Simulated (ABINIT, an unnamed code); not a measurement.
# Excitons of CsH (Pm-3m): kernels and approximations, part 2 of 3

Aim: the absorption spectrum of CsH (Pm-3m) with electron-hole interaction, and what each part of the kernel does.

ABINIT 10.8.3.22 (patched build) and the unnamed code; LDA and many-body steps on it, plane waves. Known limits of the many-body steps: not at the basis limit; no spin-orbit coupling; coarse k mesh; bindings not settled in the k mesh.

So far. Step 5 (Excitons): The lowest state lies at 3.736 eV, 0.687 eV under the direct gap. Step 6 (Triplet (no exchange term)): The lowest triplet lies at 3.686 eV; without spin-orbit coupling triplets are dark, so no spectrum is read.

**7. Beyond Tamm-Dancoff**

Level of this step: Bethe-Salpeter equation on LDA with a scissors shift, plane waves, norm-conserving pseudopotentials (ABINIT).

Input file run.abi:

```
acell 3*1.0 Angstrom
rprim 
  3.818408540000 0.000000000000 0.000000000000
  0.000000000000 3.818408540000 0.000000000000
  0.000000000000 0.000000000000 3.818408540000
ntypat 2
znucl 55 1
natom 2
typat 1 2
xred 
  0.000000000000 0.000000000000 0.000000000000
  0.500000000000 0.500000000000 0.500000000000
pp_dirpath "pseudos"
pseudos "Cs.upf, H.upf"
ecut 31
ngkpt 4 4 4
nshiftk 1
shiftk 0 0 0
kptopt 1
chksymbreak 0
istwfk *1
occopt 1
irdwfk 1
optdriver 99
bs_calctype 1
mbpt_sciss 1.935 eV
bs_loband 4
nband 8
bs_exchange_term 1
bs_coulomb_term 11
bs_coupling 1
bs_algorithm 1
bs_freq_mesh 0 8 0.05 eV
zcut 0.15 eV
ecuteps 3.6
ecutwfn 15.5
inclvkb 2
irdscr 1
indata_prefix "in"
outdata_prefix "out"
tmpdata_prefix "tmp"
```

Run with:

```bash
abinit run.abi > log
```

Numbers of over 12 decimals in the logs are rounded to 6 here.

Output:

```text
.Version 10.8.3.22 of ABINIT. v10.8.2 released Aug 2026.

 Symmetries : space group Pm -3 m (#221); Bravais cP (primitive cubic)
[... echo of the input left out ...]
== DATASET  1 ==================================================================
-   mpi_nproc: 1, omp_nthreads: -1 (-1 if OMP is not activated)

--- !DatasetInfo
iteration_state: {dtset: 1, }
dimensions: {natom: 2, nkpt: 10, mband: 8, nsppol: 1, nspinor: 1, nspden: 1, mpw: 1108, }
cutoff_energies: {ecut:  15.5, pawecutdg:  -1.0, }
electrons: {nelect:   1.00000000E+01, charge:   0.00000000E+00, occopt:   1.00000000E+00, tsmear:   1.00000000E-02, }

 Exciton: Calculation of dielectric properties by solving the Bethe-Salpeter equation
 in frequency domain and reciprocal space on a transitions basis set.
 Based on a program developed by L. Reining, V. Olevano, F. Sottile,
 S. Albrecht, and G. Onida. Incorporated in ABINIT by M. Giantomassi.

.Using double precision arithmetic ; gwpc =  8

[... cell and pseudopotentials left out ...]
--------------------------------------------------------------------------------

 ==== K-mesh for the wavefunctions ====
 Number of points in the irreducible wedge :    10
[... list of points left out ...]
 Together with 48 symmetry operations and time-reversal symmetry
 yields    64 points in the full Brillouin Zone.

 ==== Q-mesh for the screening function ====
 Number of points in the irreducible wedge :    10
[... list of points left out ...]
 Together with 48 symmetry operations and time-reversal symmetry
 yields    64 points in the full Brillouin Zone.

 vcoul_init : cutoff-mode = AUXILIARY_FUNCTION
 q-points for optical limit:   1
     1)      0.000010    0.000020    0.000030
 setmesh: FFT mesh size selected  =    20x   20x   20
[...]
q = (  0.000000  1.148422  0.000000) [r.l.u.]
 q = (  0.000000  0.000000  1.148422) [r.l.u.]
 q = (  1.148422  0.000000  0.000000) [r.l.u.]
 q = (  0.000000  1.148422  0.000000) [r.l.u.]
 q = (  0.000000  0.000000  1.148422) [r.l.u.]
 Number of electrons calculated from density =    9.9998; Expected =   10.0000
 average of density, n =  0.026616
 r_s =    2.0777
 omega_plasma =   15.7373 [eV]

. Writing resonant excitonic Hamiltonian on file out_BSR; file size=   0.00 [Gb].
. Writing coupling excitonic Hamiltonian on file out_BSC; file size=   0.00 [Gb].
. Direct diagonalization of the full excitonic Hamiltonian, Matrix size= 768
. Using LAPACK sequential version to solve FHv = ev with H positive definite.
 First excitonic eigenvalue:    3.74 [eV].
 Last  excitonic eigenvalue:   16.17 [eV].

 GW  direct gap       4.42  0.00 [eV]
 EXC direct gap       3.74  0.00 [eV]
 EXC binding energy   0.69  0.00 [eV]

 Excitonic eigenvalues up to the GW energy gap [eV]
385 (  3.74  0.00)
386 (  3.74  0.00)
387 (  3.74  0.00)
388 (  3.82  0.00)
389 (  3.82  0.00)
390 (  3.82  0.00)

 Macroscopic dielectric function:
 omega [eV] <KS_RPA_nlf>  <GW_RPA_nlf>  <BSE>
   0.0000   3.4740   0.0000   2.7095   0.0000   2.9694  -0.0000
   0.0500   3.4744   0.0027   2.7096   0.0007   2.9696   0.0011
   0.1000   3.4758   0.0054   2.7099   0.0013   2.9701   0.0023
[...]
0.4000   3.5027   0.0222   2.7166   0.0054   2.9816   0.0092
   0.4500   3.5105   0.0252   2.7185   0.0061   2.9848   0.0104

 Writing KS-RPA macroscopic dielectric function without local fields to file: out_RPA_NLF_MDF
 Writing GW-RPA macroscopic dielectric function without local fields to file: out_GW_NLF_MDF
 Writing EXC Macroscopic dielectric function to file: out_EXC_MDF

== END DATASET(S) ==============================================================
================================================================================

 -outvars: echo values of variables after computation  --------
           etotal      0.0000000000E+00
            nband           8
             nkpt          10
          spgroup         221
 [... the other variables as echoed above ...]

 Calculation completed.
```

On 1 MPI rank of Arm Neoverse V2, shared host.

Numbers from this step:

```
direct gap of the transition levels              : 4.423 eV
transitions in the window                        : 384
lowest state                                     : 3.74 eV
binding of the lowest state below the direct gap : 0.6828 eV
Coulomb term of one mesh cell                    : 0.6995 eV
```

The binding is 0.98 times the screened Coulomb term of one mesh cell (0.70 eV), so it is not shown settled.

The lowest state lies at 3.740 eV, 0.683 eV under the direct gap.

Mean over the three Cartesian directions of q; broadening 0.15 eV; transition window only. Limits: finite bands, cutoff and mesh; no spin-orbit coupling; coarse k mesh; exciton not shown settled in the k mesh. The ε₂ by photon energy; read off at these points:

| photon energy (eV) | BSE | no electron-hole interaction | Kohn-Sham, no shift |
| --- | --- | --- | --- |
| 0.00 | 0 | 0 | 0 |
| 0.20 | 0.00457 | 0.00267 | 0.0108 |
| 0.40 | 0.00927 | 0.00537 | 0.0222 |
| 0.60 | 0.0142 | 0.00817 | 0.0350 |
| 0.80 | 0.0195 | 0.0111 | 0.0501 |
| 1.00 | 0.0254 | 0.0143 | 0.069 |
| 1.20 | 0.0320 | 0.0177 | 0.0945 |
| 1.40 | 0.0398 | 0.0215 | 0.131 |
| 1.60 | 0.0491 | 0.0258 | 0.190 |
| 1.80 | 0.0606 | 0.0307 | 0.295 |
| 2.00 | 0.0753 | 0.0364 | 0.522 |
| 2.20 | 0.0948 | 0.0432 | 1.18 |
| 2.40 | 0.122 | 0.0517 | 3.82 |
| 2.50 | 0.140 | 0.0566 | 5.75 |
| 2.60 | 0.162 | 0.0622 | 4.80 |
| 2.80 | 0.226 | 0.0760 | 1.53 |
| 3.00 | 0.341 | 0.0947 | 0.733 |
| 3.20 | 0.584 | 0.121 | 0.542 |
| 3.40 | 1.25 | 0.162 | 0.556 |
| 3.60 | 3.86 | 0.230 | 0.749 |
| 3.75 | 7.37 | 0.319 | 1.13 |
| 3.80 | 6.77 | 0.361 | 1.36 |
| 4.00 | 2.27 | 0.668 | 3.50 |
| 4.20 | 0.987 | 1.67 | 6.41 |
| 4.35 | 0.720 | 4.18 | 9.14 |
| 4.40 | 0.680 | 5.28 | 8.36 |
| 4.45 | 0.658 | 5.83 | 7.16 |
| 4.60 | 0.674 | 3.35 | 3.77 |
| 4.80 | 0.926 | 1.15 | 3.40 |
| 5.00 | 1.85 | 0.646 | 2.64 |
| 5.20 | 4.70 | 0.537 | 2.69 |
| 5.40 | 7.09 | 0.602 | 1.42 |
| 5.50 | 7.95 | 0.704 | 1.03 |
| 5.60 | 6.84 | 0.882 | 0.893 |
| 5.80 | 3.96 | 1.80 | 1.10 |
| 6.00 | 2.33 | 4.42 | 2.59 |
| 6.20 | 2.48 | 8.19 | 3.36 |
| 6.25 | 2.18 | 9.12 | 3.05 |
| 6.40 | 1.74 | 6.78 | 3.74 |
| 6.60 | 1.28 | 3.16 | 3.17 |
| 6.80 | 0.795 | 3.55 | 1.05 |
| 7.00 | 0.949 | 2.46 | 0.518 |
| 7.20 | 2.15 | 2.50 | 0.338 |
| 7.35 | 3.97 | 1.35 | 0.286 |
| 7.40 | 3.94 | 1.14 | 0.281 |
| 7.60 | 3.23 | 0.892 | 0.355 |
| 7.80 | 2.40 | 1.36 | 0.598 |

**8. RPA with local fields (no direct term)**

run.abi, as its differences from that of step 7:

```diff
@@ -27,8 +27,8 @@
 bs_loband 4
-nband 8
+nband 11
 bs_exchange_term 1
-bs_coulomb_term 11
-bs_coupling 1
-bs_algorithm 1
-bs_freq_mesh 0 8 0.05 eV
+bs_coulomb_term 0
+bs_coupling 0
+bs_algorithm 2
+bs_freq_mesh 0 10 0.1 eV
 zcut 0.15 eV
@@ -38,2 +38,4 @@
 irdscr 1
+bs_haydock_niter 300
+bs_haydock_tol -0.02 0
 indata_prefix "in"
```

Run with:

```bash
abinit run.abi > log
```

Output:

```text
.Version 10.8.3.22 of ABINIT. v10.8.2 released Aug 2026.

 Symmetries : space group Pm -3 m (#221); Bravais cP (primitive cubic)
[... echo of the input left out ...]
== DATASET  1 ==================================================================
-   mpi_nproc: 1, omp_nthreads: -1 (-1 if OMP is not activated)

--- !DatasetInfo
iteration_state: {dtset: 1, }
dimensions: {natom: 2, nkpt: 10, mband: 11, nsppol: 1, nspinor: 1, nspden: 1, mpw: 1108, }
cutoff_energies: {ecut:  15.5, pawecutdg:  -1.0, }
[...]
0.1000   3.8026   0.0055   2.9798   0.0014   2.8796   0.0012
   0.2000   3.8080   0.0111   2.9812   0.0028   2.8808   0.0024
[...]
0.8000   3.9254   0.0511   3.0097   0.0117   2.9057   0.0102
   0.9000   3.9619   0.0602   3.0180   0.0133   2.9129   0.0116

== END DATASET(S) ==============================================================
================================================================================

 -outvars: echo values of variables after computation  --------
           etotal      0.0000000000E+00
            nband          11
             nkpt          10
          spgroup         221
 [... the other variables as echoed above ...]

 Calculation completed.
```

Numbers from this step:

```yaml
direct_gap_of_the_transition_levels: 4.423 eV
transitions_in_the_window: 768
```

The ε₂ has structure finer than the step of the table below, so its rows give means over 0.5 eV, whole bins alone (the curve runs from 0 to 10 eV). Peaks (eV: height): BSE 4.50: 5.02, 6.30: 6.53, 7.20: 3.56, 8.50: 6.17; no electron-hole interaction 4.50: 5.48, 6.30: 9.01, 8.40: 4.85, 9.90: 1.88; Kohn-Sham, no shift 2.50: 5.75, 4.30: 8.95, 6.50: 4.93, 7.90: 1.86.

Mean over the three Cartesian directions of q; broadening 0.15 eV; transition window only. Limits: finite bands, cutoff and mesh; no spin-orbit coupling; coarse k mesh. The ε₂ by photon energy; means over each step:

| photon energy (eV) | BSE | no electron-hole interaction | Kohn-Sham, no shift |
| --- | --- | --- | --- |
| 0.5 | 0.00623 | 0.00714 | 0.0296 |
| 1.0 | 0.0131 | 0.0151 | 0.0724 |
| 1.5 | 0.0215 | 0.0248 | 0.169 |
| 2.0 | 0.0330 | 0.0382 | 0.669 |
| 2.5 | 0.0509 | 0.0594 | 3.72 |
| 3.0 | 0.0844 | 0.0997 | 0.944 |
| 3.5 | 0.172 | 0.208 | 0.713 |
| 4.0 | 0.705 | 0.908 | 3.75 |
| 4.5 | 3.25 | 3.71 | 5.90 |
| 5.0 | 0.705 | 0.784 | 2.90 |
| 5.5 | 0.557 | 0.825 | 1.39 |
| 6.0 | 2.65 | 4.63 | 2.85 |
| 6.5 | 4.75 | 5.29 | 3.65 |
| 7.0 | 3.10 | 2.77 | 1.79 |
| 7.5 | 1.64 | 1.26 | 0.865 |
| 8.0 | 2.60 | 3.18 | 1.56 |
| 8.5 | 4.37 | 3.41 | 0.593 |
| 9.0 | 2.43 | 1.67 | 0.214 |
| 9.5 | 1.13 | 0.925 | 0.375 |

**9. Dielectric constant by perturbation theory**

This step: unnamed code; DFT, LDA, linear response to an electric field, plane waves, PAW.

ε∞ sets how strongly the crystal screens. Perturbation theory gives it with local fields and without a sum over empty bands.

Input file input.yaml:

```yaml
crystal:
  lattice:
    - [3.81840854, 0.0, 0.0]
    - [0.0, 3.81840854, 0.0]
    - [0.0, 0.0, 3.81840854]
  atoms:
    - { symbol: Cs, position: [0.0, 0.0, 0.0] }
    - { symbol: H, position: [0.5, 0.5, 0.5] }
kpoints:
  mp_grid: { grid: [6, 6, 6] }
hamiltonian:
  xc: lda
scf:
  occupations: { method: fixed }
dielectric: {}
```

Run with:

```bash
dft run input.yaml --threads 1 --pin off --max-ram 1382MiB --backend cpu --events-out ev --progress --plain --runs-dir out
```

Output:

```text
Engine: dft, aarch64-unknown-linux-gnu
Pseudopotentials: kind: paw
Pseudopotential: Cs, paw, valence charge 9, recommended cutoff 420 eV (normal), Cs.paw
Pseudopotential: H, paw, valence charge 1, recommended cutoff 420 eV (normal), H.paw
Functional definition: SPW92
  exchange = slater_x
  correlation = pw_c
Crystal: 2 atoms, lattice volume = 55.673 Å³
[...]
site 0:
         1.16126   -0.00000    0.00000
        -0.00000    1.16126    0.00000
         0.00000    0.00000    1.16126
    site 1:
        -1.16126    0.00000    0.00000
         0.00000   -1.16126    0.00000
         0.00000    0.00000   -1.16126
  Z* charge neutrality: 1.309e-3 e pre-enforcement
  solved inside a basis spanned on kpoints, on 6×6×6 k-points, its susceptibility summed on 10×10×10: ε∞ is read to err by 1.1e-2, Z* by 1.0e-2 e (field_mesh: kpoints solves on kpoints); Z* is corrected for what the basis lacks
[key lines of the parts left out:]
SCF converged after 7 iterations
Free energy (F): -5520.906142 eV
Fermi energy:    4.213111 eV
```

The job ended after 8.3 s (1 thread; peak memory 0.34 GiB).

The field response gives a mean ε∞ of 3.85, which the model screening below takes as its input.

**10. Model screening**

This step: ABINIT 10.8.3.22 (patched build); Bethe-Salpeter equation on LDA with a scissors shift, plane waves, norm-conserving pseudopotentials.

run.abi, as its differences from that of step 8:

```diff
@@ -29,3 +29,3 @@
 bs_exchange_term 1
-bs_coulomb_term 0
+bs_coulomb_term 21
 bs_coupling 0
@@ -37,3 +37,4 @@
 inclvkb 2
-irdscr 1
+mdf_epsinf 3.85
+irdden 1
 bs_haydock_niter 300
```

Run with:

```bash
abinit run.abi > log
```

Output:

```text
.Version 10.8.3.22 of ABINIT. v10.8.2 released Aug 2026.

 Symmetries : space group Pm -3 m (#221); Bravais cP (primitive cubic)
[... echo of the input left out ...]
== DATASET  1 ==================================================================
-   mpi_nproc: 1, omp_nthreads: -1 (-1 if OMP is not activated)

--- !DatasetInfo
iteration_state: {dtset: 1, }
dimensions: {natom: 2, nkpt: 10, mband: 11, nsppol: 1, nspinor: 1, nspden: 1, mpw: 1108, }
cutoff_energies: {ecut:  15.5, pawecutdg:  -1.0, }
[...]
0.1000   3.8026   0.0055   2.9798   0.0014   3.3068   0.0024
   0.2000   3.8080   0.0111   2.9812   0.0028   3.3092   0.0047
[...]
0.8000   3.9254   0.0511   3.0097   0.0117   3.3579   0.0202
   0.9000   3.9619   0.0602   3.0180   0.0133   3.3722   0.0231

== END DATASET(S) ==============================================================
================================================================================

 -outvars: echo values of variables after computation  --------
           etotal      0.0000000000E+00
            nband          11
             nkpt          10
          spgroup         221
 [... the other variables as echoed above ...]

 Calculation completed.
```

Hardware: 1 MPI rank.

This step gave:

```yaml
direct_gap_of_the_transition_levels: 4.423 eV
transitions_in_the_window: 768
coulomb_term_of_one_mesh_cell: 0.6956 eV
```

Mean over the three Cartesian directions of q; broadening 0.15 eV; transition window only. Limits: finite bands, cutoff and mesh; no spin-orbit coupling; coarse k mesh; exciton not shown settled in the k mesh. Table of ε₂ by photon energy; read off at these points:

| photon energy (eV) | BSE | no electron-hole interaction | Kohn-Sham, no shift |
| --- | --- | --- | --- |
| 0.00 | 0 | 0 | 0 |
| 0.30 | 0.00717 | 0.0042 | 0.0168 |
| 0.50 | 0.0121 | 0.0071 | 0.029 |
| 0.80 | 0.0202 | 0.0117 | 0.0511 |
| 1.10 | 0.0295 | 0.0167 | 0.0822 |
| 1.40 | 0.0408 | 0.0225 | 0.133 |
| 1.60 | 0.0502 | 0.0269 | 0.192 |
| 1.90 | 0.0684 | 0.0348 | 0.387 |
| 2.20 | 0.0950 | 0.0449 | 1.18 |
| 2.40 | 0.121 | 0.0535 | 3.82 |
| 2.70 | 0.186 | 0.0708 | 2.70 |
| 3.00 | 0.325 | 0.0972 | 0.739 |
| 3.20 | 0.541 | 0.124 | 0.549 |
| 3.50 | 1.81 | 0.195 | 0.632 |
| 3.80 | 7.00 | 0.365 | 1.37 |
| 4.10 | 1.52 | 1.01 | 4.80 |
| 4.30 | 0.818 | 3.08 | 8.95 |
| 4.60 | 0.678 | 3.35 | 3.79 |
| 4.90 | 1.14 | 0.819 | 3.39 |
| 5.10 | 2.56 | 0.572 | 2.48 |
| 5.40 | 7.23 | 0.610 | 1.47 |
| 5.50 | 9.18 | 0.712 | 1.09 |
| 5.70 | 6.43 | 1.21 | 1.01 |
| 5.90 | 3.06 | 2.97 | 1.78 |
| 6.20 | 2.77 | 8.20 | 4.16 |
| 6.50 | 2.10 | 4.37 | 4.93 |
| 6.80 | 1.03 | 3.57 | 1.75 |
| 7.00 | 1.29 | 2.49 | 2.15 |
| 7.30 | 5.03 | 1.71 | 0.855 |
| 7.40 | 5.58 | 1.19 | 0.692 |
| 7.60 | 4.14 | 0.982 | 0.804 |
| 7.80 | 3.16 | 1.54 | 1.46 |
| 8.10 | 1.33 | 4.40 | 1.42 |
| 8.40 | 1.42 | 4.85 | 0.695 |
| 8.60 | 0.700 | 2.53 | 0.335 |
| 8.90 | 0.779 | 2.11 | 0.210 |
| 9.20 | 1.76 | 0.963 | 0.211 |
| 9.50 | 0.610 | 0.741 | 0.343 |
| 9.70 | 0.342 | 1.34 | 0.559 |
| 10.00 | 0.210 | 1.50 | 0.612 |

**11. Empty states on the mesh, 4×4×4 mesh, 19 bands**

This step: DFT, LDA, plane waves, norm-conserving pseudopotentials.

Input file run.abi:

```
acell 3*1.0 Angstrom
rprim 
  3.818408540000 0.000000000000 0.000000000000
  0.000000000000 3.818408540000 0.000000000000
  0.000000000000 0.000000000000 3.818408540000
ntypat 2
znucl 55 1
natom 2
typat 1 2
xred 
  0.000000000000 0.000000000000 0.000000000000
  0.500000000000 0.500000000000 0.500000000000
pp_dirpath "pseudos"
pseudos "Cs.upf, H.upf"
ecut 31
ngkpt 4 4 4
nshiftk 1
shiftk 0.11 0.21 0.31
kptopt 3
chksymbreak 0
iscf -2
irdden 1
istwfk *1
nband 19
nbdbuf 4
tolwfr 1e-09
nstep 60
prtvol 0
indata_prefix "in"
outdata_prefix "out"
tmpdata_prefix "tmp"
```

Run with:

```bash
abinit run.abi > log
```

Output:

```text
.Version 10.8.3.22 of ABINIT. v10.8.2 released Aug 2026.

 Symmetries : space group Pm -3 m (#221); Bravais cP (primitive cubic)
[... echo of the input left out ...]
== DATASET  1 ==================================================================
-   mpi_nproc: 1, omp_nthreads: -1 (-1 if OMP is not activated)

--- !DatasetInfo
iteration_state: {dtset: 1, }
dimensions: {natom: 2, nkpt: 64, mband: 19, nsppol: 1, nspinor: 1, nspden: 1, mpw: 3111, }
cutoff_energies: {ecut:  31.0, pawecutdg:  -1.0, }
[...]
-0.70762   -0.19743   -0.19488   -0.19341    0.02563    0.21526    0.21807    0.33984
   0.41120    0.41315    0.42937    0.45595    0.47749    0.49480    0.52874    0.53875
   0.54422    0.61732    0.66350
 prteigrs : prtvol=0 or 1, do not print more k-points.

== END DATASET(S) ==============================================================
================================================================================

 -outvars: echo values of variables after computation  --------
            nband          19
             nkpt          64
          spgroup         221
 [... the other variables as echoed above ...]

 Calculation completed.
```

This step gave:

* gap: 2.731 eV
* k of the valence top: -0.4725, -0.4475, -0.4225
* k of the conduction bottom: -0.4725, 0.0525, 0.0775
* least direct gap: 2.785 eV
* k points computed: 64
* lowest point of the top converged band, above the valence top: 11.61 eV

On this mesh the gap is 2.731 eV.

**12. Shifted k mesh (4×4×4)**

This step: Bethe-Salpeter equation on LDA with a scissors shift, plane waves, norm-conserving pseudopotentials.

run.abi, as its differences from that of step 11:

```diff
@@ -20,10 +20,23 @@
 chksymbreak 0
-iscf -2
+istwfk *1
+occopt 1
+irdwfk 1
+optdriver 99
+bs_calctype 1
+mbpt_sciss 1.935 eV
+bs_loband 4
+nband 11
+bs_exchange_term 1
+bs_coulomb_term 21
+bs_coupling 0
+bs_algorithm 2
+bs_freq_mesh 0 11 0.1 eV
+zcut 0.15 eV
+ecuteps 3
+ecutwfn 15.5
+inclvkb 2
+mdf_epsinf 3.85
 irdden 1
-istwfk *1
-nband 19
-nbdbuf 4
-tolwfr 1e-09
-nstep 60
-prtvol 0
+bs_haydock_niter 300
+bs_haydock_tol -0.02 0
 indata_prefix "in"
```

Run with:

```bash
abinit run.abi > log
```

Output:

```text
.Version 10.8.3.22 of ABINIT. v10.8.2 released Aug 2026.

 Symmetries : space group Pm -3 m (#221); Bravais cP (primitive cubic)
[... echo of the input left out ...]
== DATASET  1 ==================================================================
-   mpi_nproc: 1, omp_nthreads: -1 (-1 if OMP is not activated)

--- !DatasetInfo
iteration_state: {dtset: 1, }
dimensions: {natom: 2, nkpt: 64, mband: 11, nsppol: 1, nspinor: 1, nspden: 1, mpw: 1107, }
cutoff_energies: {ecut:  15.5, pawecutdg:  -1.0, }
[...]
0.1000   3.5674   0.0038   2.8634   0.0012   3.2531   0.0022
   0.2000   3.5711   0.0076   2.8646   0.0023   3.2553   0.0043
[...]
0.8000   3.6502   0.0334   2.8880   0.0096   3.2997   0.0183
   0.9000   3.6741   0.0387   2.8948   0.0109   3.3127   0.0209

== END DATASET(S) ==============================================================
================================================================================

 -outvars: echo values of variables after computation  --------
           etotal      0.0000000000E+00
            nband          11
             nkpt          64
          spgroup         221
 [... the other variables as echoed above ...]

 Calculation completed.
```

This step gave:

```
direct gap of the transition levels : 4.720 eV
transitions in the window           : 768
Coulomb term of one mesh cell       : 0.6956 eV
```

Mean over the three Cartesian directions of q; broadening 0.15 eV; transition window only. Limits: finite bands, cutoff and mesh; no spin-orbit coupling; coarse k mesh; exciton not shown settled in the k mesh. Table of ε₂ by photon energy; read off at these points:

| photon energy (eV) | BSE | no electron-hole interaction | Kohn-Sham, no shift |
| --- | --- | --- | --- |
| 0.00 | 0 | 0 | 0 |
| 0.30 | 0.00653 | 0.00347 | 0.0115 |
| 0.60 | 0.0134 | 0.00707 | 0.0240 |
| 0.90 | 0.0209 | 0.0109 | 0.0387 |
| 1.20 | 0.0295 | 0.0150 | 0.0576 |
| 1.50 | 0.0398 | 0.0197 | 0.0846 |
| 1.80 | 0.0528 | 0.0252 | 0.128 |
| 2.10 | 0.0700 | 0.0317 | 0.214 |
| 2.40 | 0.0942 | 0.0398 | 0.452 |
| 2.70 | 0.131 | 0.0503 | 1.77 |
| 2.90 | 0.168 | 0.0593 | 3.12 |
| 3.20 | 0.264 | 0.0775 | 1.56 |
| 3.50 | 0.492 | 0.105 | 2.43 |
| 3.80 | 1.38 | 0.153 | 3.22 |
| 4.10 | 5.50 | 0.255 | 3.96 |
| 4.40 | 3.34 | 0.575 | 4.76 |
| 4.70 | 3.66 | 2.47 | 4.96 |
| 5.00 | 5.35 | 2.19 | 3.69 |
| 5.20 | 5.40 | 1.45 | 2.32 |
| 5.30 | 5.22 | 1.63 | 1.99 |
| 5.60 | 4.60 | 2.80 | 1.82 |
| 5.90 | 3.68 | 3.76 | 2.01 |
| 6.20 | 2.15 | 4.36 | 2.20 |
| 6.50 | 1.45 | 4.89 | 3.22 |
| 6.80 | 1.69 | 4.53 | 2.45 |
| 7.10 | 2.21 | 2.51 | 1.66 |
| 7.40 | 2.29 | 1.79 | 2.10 |
| 7.70 | 2.90 | 1.93 | 1.56 |
| 8.00 | 1.90 | 2.10 | 0.752 |
| 8.20 | 1.38 | 2.43 | 0.630 |
| 8.50 | 1.57 | 3.00 | 0.655 |
| 8.80 | 1.19 | 2.24 | 0.539 |
| 9.10 | 0.596 | 1.71 | 0.544 |
| 9.40 | 0.423 | 2.15 | 0.385 |
| 9.70 | 0.452 | 1.29 | 0.330 |
| 10.00 | 0.397 | 0.675 | 0.364 |
| 10.30 | 0.462 | 0.703 | 0.717 |
| 10.60 | 0.342 | 0.543 | 0.828 |
| 10.90 | 0.346 | 0.598 | 1.64 |

[end of part 2 of 3]

[Paths, hosts, dates, memory and timing lines, banners, echoed tables and standing remarks are left out of the program output.]

[Logs are printed without paths, hosts, clocks, repeated set-up lines and the standing remarks that a program may print on its own settings, such as how far it seeks lower states.]

[Runs of the session that timed out or met a known fault of the program may be left out.]

[Hosts, paths, dates, database ids (printed as entryN), source tags and the programs' standing remarks are cut or masked in the printed files.]

[G0W0 gaps are taken among the corrected bands and points alone; a level outside them can change the order at an edge.]

[Where the unnamed code stands beside ABINIT at settings called matched, ABINIT's density can come from a denser mesh and the files from another edition; pairs whose starting gaps differed by over 0.03 eV were left out, so agreement reads better than it is.]
